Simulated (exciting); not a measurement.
## O K-edge absorption of Bi2O3, all-electron BSE

How far do the exchange and direct terms reshape the O K edge of Bi2O3?

Main program and level: exciting sodium; X-ray absorption, core-level Bethe-Salpeter equation, exchange and statically screened direct term, Tamm-Dancoff, all-electron LAPW+lo LDA.

**1. Starting point**

The structure is triclinic, space group P1 (No. 1). The conventional cell has a = 3.741 Å, b = 3.988 Å, c = 7.287 Å, α = 105.86°, β = 90.20°, γ = 116.37°. Nearest to Bi lie 5 O at 2.24 to 2.41 Å. Bi has 5 O at 2.20 to 2.74 Å nearest. O has 3 Bi at 2.28 to 2.41 Å nearest. Nearest to O lie 3 Bi at 2.24 to 2.32 Å. O has 4 Bi at 2.20 to 2.74 Å nearest. Farther neighbours and most contacts between anions are not listed.

Structure file:

```xyz
5
Lattice="3.7414 0.0000 0.0000 -1.7713 3.5734 0.0000 -0.0254 -2.2349 6.9356" Properties=species:S:1:pos:R:3 pbc="T T T"
Bi    1.9636   -0.8521    3.5205
Bi    1.9940    1.1754    6.8433
O     0.1918    2.7740    1.1140
O     2.0447    1.4647    3.6646
O     1.9985   -0.7905    5.8446
```

Differences between curves are given as r.m.s. difference over r.m.s. height.

**2. Ground state**

The species files are the program's own, with muffin-tin radii set in the input.

Contents of input.xml:

```
<input>
  <title>Bi2O3</title>
  <structure speciespath="." autormt="false" epslat="1.0e-5">
    <crystal>
      <basevect>7.0701701552 0.0000000000 0.0000000000</basevect>
      <basevect>-3.3473319304 6.7527249842 0.0000000000</basevect>
      <basevect>-0.0480869425 -4.2232971642 13.1063283965</basevect>
    </crystal>
    <species speciesfile="Bi.xml" rmt="2.240">
      <atom coord="0.5656930000 0.0790230000 0.5076060000"/>
      <atom coord="0.9875570000 0.9460290000 0.9866920000"/>
    </species>
    <species speciesfile="O.xml" rmt="1.802">
      <atom coord="0.4674490000 0.8767570000 0.1606230000"/>
      <atom coord="0.9006070000 0.7403530000 0.5283740000"/>
      <atom coord="0.6846950000 0.3058390000 0.8427050000"/>
    </species>
  </structure>
  <groundstate do="fromscratch" xctype="LDA_PW" ngridk="5 5 2" rgkmax="7" gmaxvr="14" nempty="8" swidth="0.001" maxscl="100" epsengy="1e-5"/>
</input>
```

Command:

```console
> OMP_NUM_THREADS=1 mpirun -n 4 exciting
```

Output:

```text
EXCITING SODIUM started
********************************************************************************
* Ground-state run starting from atomic densities                              *
********************************************************************************
+ Starting initialization                                                      +
 Lattice vectors (cartesian) :
      7.0701701552      0.0000000000      0.0000000000
     -3.3473319304      6.7527249842      0.0000000000
     -0.0480869425     -4.2232971642     13.1063283965
 Reciprocal lattice vectors (cartesian) :
      0.8886894048      0.4405241481      0.1452121970
     -0.0000000000      0.9304666371      0.2998274567
      0.0000000000     -0.0000000000      0.4794008754
 Unit cell volume                           :     625.7343180033
 Brillouin zone volume                      :       0.3964145905
 Species :    1 (Bi)
     parameters loaded from                 :    Bi.xml
     name                                   :    bismuth
     nuclear charge                         :     -83.00000000
     electronic charge                      :      83.00000000
     atomic mass                            :  380947.92830000
     muffin-tin radius                      :       2.24000000
     # of radial points in muffin-tin       :     600
     atomic positions (lattice) :
       1 :   0.00000000  0.00000000  0.00000000
       2 :   0.42186400  0.86700600  0.47908600
 Species :    2 (O)
     parameters loaded from                 :    O.xml
     name                                   :    oxygen
     nuclear charge                         :      -8.00000000
     electronic charge                      :       8.00000000
     atomic mass                            :   29165.12203000
     muffin-tin radius                      :       1.80200000
     # of radial points in muffin-tin       :     250
     atomic positions (lattice) :
       1 :   0.90175600  0.79773400  0.65301700
       2 :   0.33491400  0.66133000  0.02076800
       3 :   0.11900200  0.22681600  0.33509900
 Total number of atoms per unit cell        :       5
 Spin treatment                             :    spin-unpolarised
 Number of Bravais lattice symmetries       :       2
 Number of crystal symmetries               :       1
 k-point grid                               :       5    5    2
 Total number of k-points                   :      50
 k-point set is reduced with crystal symmetries
 R^MT_min * |G+k|_max (rgkmax)              :       7.00000000
 Species with R^MT_min                      :       2 (O)
 Maximum |G+k| for APW functions            :       3.88457270
 Maximum |G| for potential and density      :      14.00000000
 G-vector grid sizes                        :      32    36    64
 Total number of G-vectors                  :   29009
 Maximum angular momentum used for
     APW functions                          :       8
     computing H and O matrix elements      :       8
     potential and density                  :       8
     inner part of muffin-tin               :       2
 Total nuclear charge                       :    -190.00000000
 Total electronic charge                    :     190.00000000
 Total core charge                          :     142.00000000
 Total valence charge                       :      48.00000000
 Number of empty states                     :       8
 Total number of valence states             :      33
 Maximum Hamiltonian size                   :     675
 Maximum number of plane-waves              :     635
 Total number of local-orbitals             :      40
 Exchange-correlation type                  :       3
     Perdew-Wang, Phys. Rev. B 45, 13244 (1992)
 Smearing scheme                            :    Gaussian
 Smearing width                             :       0.00100000
 Using multisecant Broyden potential mixing
+ Ending initialization                                                        +
********************************************************************************
* Groundstate module started                                                   *
********************************************************************************
 Output level for this task is set to normal
+ Self-consistent loop started                                                 +
 Density and potential initialised from atomic data
+ SCF iteration number :    1                                                  +
 Total energy                               :    -43343.81272752
 _______________________________________________________________
 Fermi energy                               :         0.15986204
 Kinetic energy                             :     50693.21909178
 Coulomb energy                             :    -93237.77857179
 Exchange energy                            :      -780.04349163
 Correlation energy                         :       -19.20975589
 DOS at Fermi energy (states/Ha/cell)       :         0.00000000
 Electron charges :
     core                                   :       142.00000000
     core leakage                           :         0.02205285
     valence                                :        48.00000000
     interstitial                           :         6.84334555
     charge in muffin-tin spheres :
                  atom     1    Bi          :        79.23055282
                  atom     2    Bi          :        79.17426667
                  atom     3     O          :         8.24706943
                  atom     4     O          :         8.25605180
                  atom     5     O          :         8.24871374
     total charge in muffin-tins            :       183.15665445
     total charge                           :       190.00000000
 Estimated fundamental gap                  :         0.12303755
        valence-band maximum at   12      0.2000  0.4000  0.0000
     conduction-band minimum at   26      0.0000  0.0000  0.5000
[... further iterations ...]
| Convergence targets achieved. Performing final SCF iteration                 +
 Total energy                               :    -43364.50796290
 _______________________________________________________________
 Fermi energy                               :         0.18481109
 Kinetic energy                             :     50672.34411100
 Coulomb energy                             :    -93238.51420330
 Exchange energy                            :      -779.17124256
 Correlation energy                         :       -19.16662804
 DOS at Fermi energy (states/Ha/cell)       :         0.00000000
 Electron charges :
     core                                   :       142.00000000
     core leakage                           :         0.02165391
     valence                                :        48.00000000
     interstitial                           :         8.21805558
     charge in muffin-tin spheres :
                  atom     1    Bi          :        79.51984691
                  atom     2    Bi          :        79.48684542
                  atom     3     O          :         7.57240132
                  atom     4     O          :         7.60830712
                  atom     5     O          :         7.59454365
     total charge in muffin-tins            :       181.78194442
     total charge                           :       190.00000000
 Estimated fundamental gap                  :         0.04110862
        valence-band maximum at   45      0.8000  0.6000  0.5000
     conduction-band minimum at   26      0.0000  0.0000  0.5000
+ Self-consistent loop stopped                                                 +
 STATE.OUT is written
********************************************************************************
* Groundstate module stopped                                                   *
********************************************************************************
 Total time spent (seconds)                 :       337.62
| EXCITING SODIUM stopped                                                      =
```

Run time: 5.7 min. Hardware: 4 MPI ranks of Arm Neoverse N1, shared host.

The mesh shows a gap of 1.12 eV. Core levels (Dirac, from the valence top):

| atom | level | energy (eV) |
| --- | --- | --- |
| O | 1s1/2 | -501.0 |

**3. A richer basis for the empty states**

Each species file gets more local orbitals, built from u and its energy derivative at 0.15 Ha and u at 0.9 Ha.

input.xml is that of step 2.

Contents of SPECIES.xml, added lines:

```
<lo l="L">  <!-- L = 0, 1, 2, and 3 from Cs on -->
  <wf matchingOrder="0" trialEnergy="0.1500" searchE="false"/>
  <wf matchingOrder="1" trialEnergy="0.1500" searchE="false"/>
  <wf matchingOrder="0" trialEnergy="0.9000" searchE="false"/>
</lo>
```

Command:

```console
> OMP_NUM_THREADS=1 mpirun -n 4 exciting
```

Output:

```text
EXCITING SODIUM started
********************************************************************************
* Ground-state run starting from atomic densities                              *
********************************************************************************
+ Starting initialization                                                      +
[... lattice and species ...]
 Spin treatment                             :    spin-unpolarised
 Number of Bravais lattice symmetries       :       2
[...]
valence-band maximum at   45      0.8000  0.6000  0.5000
     conduction-band minimum at   26      0.0000  0.0000  0.5000
+ Self-consistent loop stopped                                                 +
 STATE.OUT is written
********************************************************************************
* Groundstate module stopped                                                   *
********************************************************************************
 Total time spent (seconds)                 :       354.35
| EXCITING SODIUM stopped                                                      =
[key lines of the parts left out:]
Total energy                               :    -43364.50935591
Fermi energy                               :         0.18516078
```

Wall time 5.9 min (4 MPI ranks).

Against the first ground state the total energy moves by -8 meV an atom and the gap by -0.01 eV.

[end of part 1 of 3]

[Banner, clock and machine lines of the logs are left out without a mark of their own.]

[Logs are printed without paths, hosts, clocks, repeated set-up lines and the standing remarks that a program may print on its own settings, such as how far it seeks lower states.]

[Hosts, paths, dates, database ids (printed as entryN), source tags and the programs' standing remarks are cut or masked in the printed files.]
